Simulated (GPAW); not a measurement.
Computed results, one entry a study.

```json
{"subject": "Dielectric function and optical constants of NaH", "lattice_ang": [[0.0, 2.44, 2.44], [2.44, -0.0, 2.44], [2.44, 2.44, -0.0]], "atoms": [["Na", 0.0, 0.0, 0.0], ["H", 0.5, 0.5, 0.5]], "method": "DFT, revPBE, plane-wave PAW (GPAW data sets), scalar-relativistic, RPA, optical limit (and 2 further levels or steps)", "program": "GPAW 26.7.0", "settings_of_one_run": "response mesh 12×12×12, line width 0.1 eV, local field cutoff 30 eV, cutoff 500 eV, RPA kernel", "cost": "3 runs, 32 s in all on 1 thread of Intel Xeon Platinum 8488C (Sapphire Rapids), shared host (the runs of this entry)", "notes": "Excitons and phonon-assisted transitions are missing; revPBE gaps are as a rule too small, which pulls the onset down and ε∞ up. Distinct maxima of Im ε, read by a parabola through the highest points, lie at 5.72 eV (8.8), 6.20 eV (5.4), 6.76 eV (4.2) and 7.69 eV (2.5).", "results": {"electronic_dielectric_constant_eps_infinity_mean_over_x_y_and_z_by_symmetry_where_fewer_were_run_rpa": "2.70", "main_peak_of_im_epsilon_first_axis": "5.72 eV", "centre_of_weight_of_the_strongest_loss_peak_in_the_window_first_axis": "10.7 eV"}}
```

[Machine, clock and banner lines and Python warnings are left out of the logs.]

[Logs are printed without paths, hosts, clocks, repeated set-up lines and the standing remarks that a program may print on its own settings, such as how far it seeks lower states.]

[Hosts, paths, dates, database ids (printed as entryN), source tags and the programs' standing remarks are cut or masked in the printed files.]
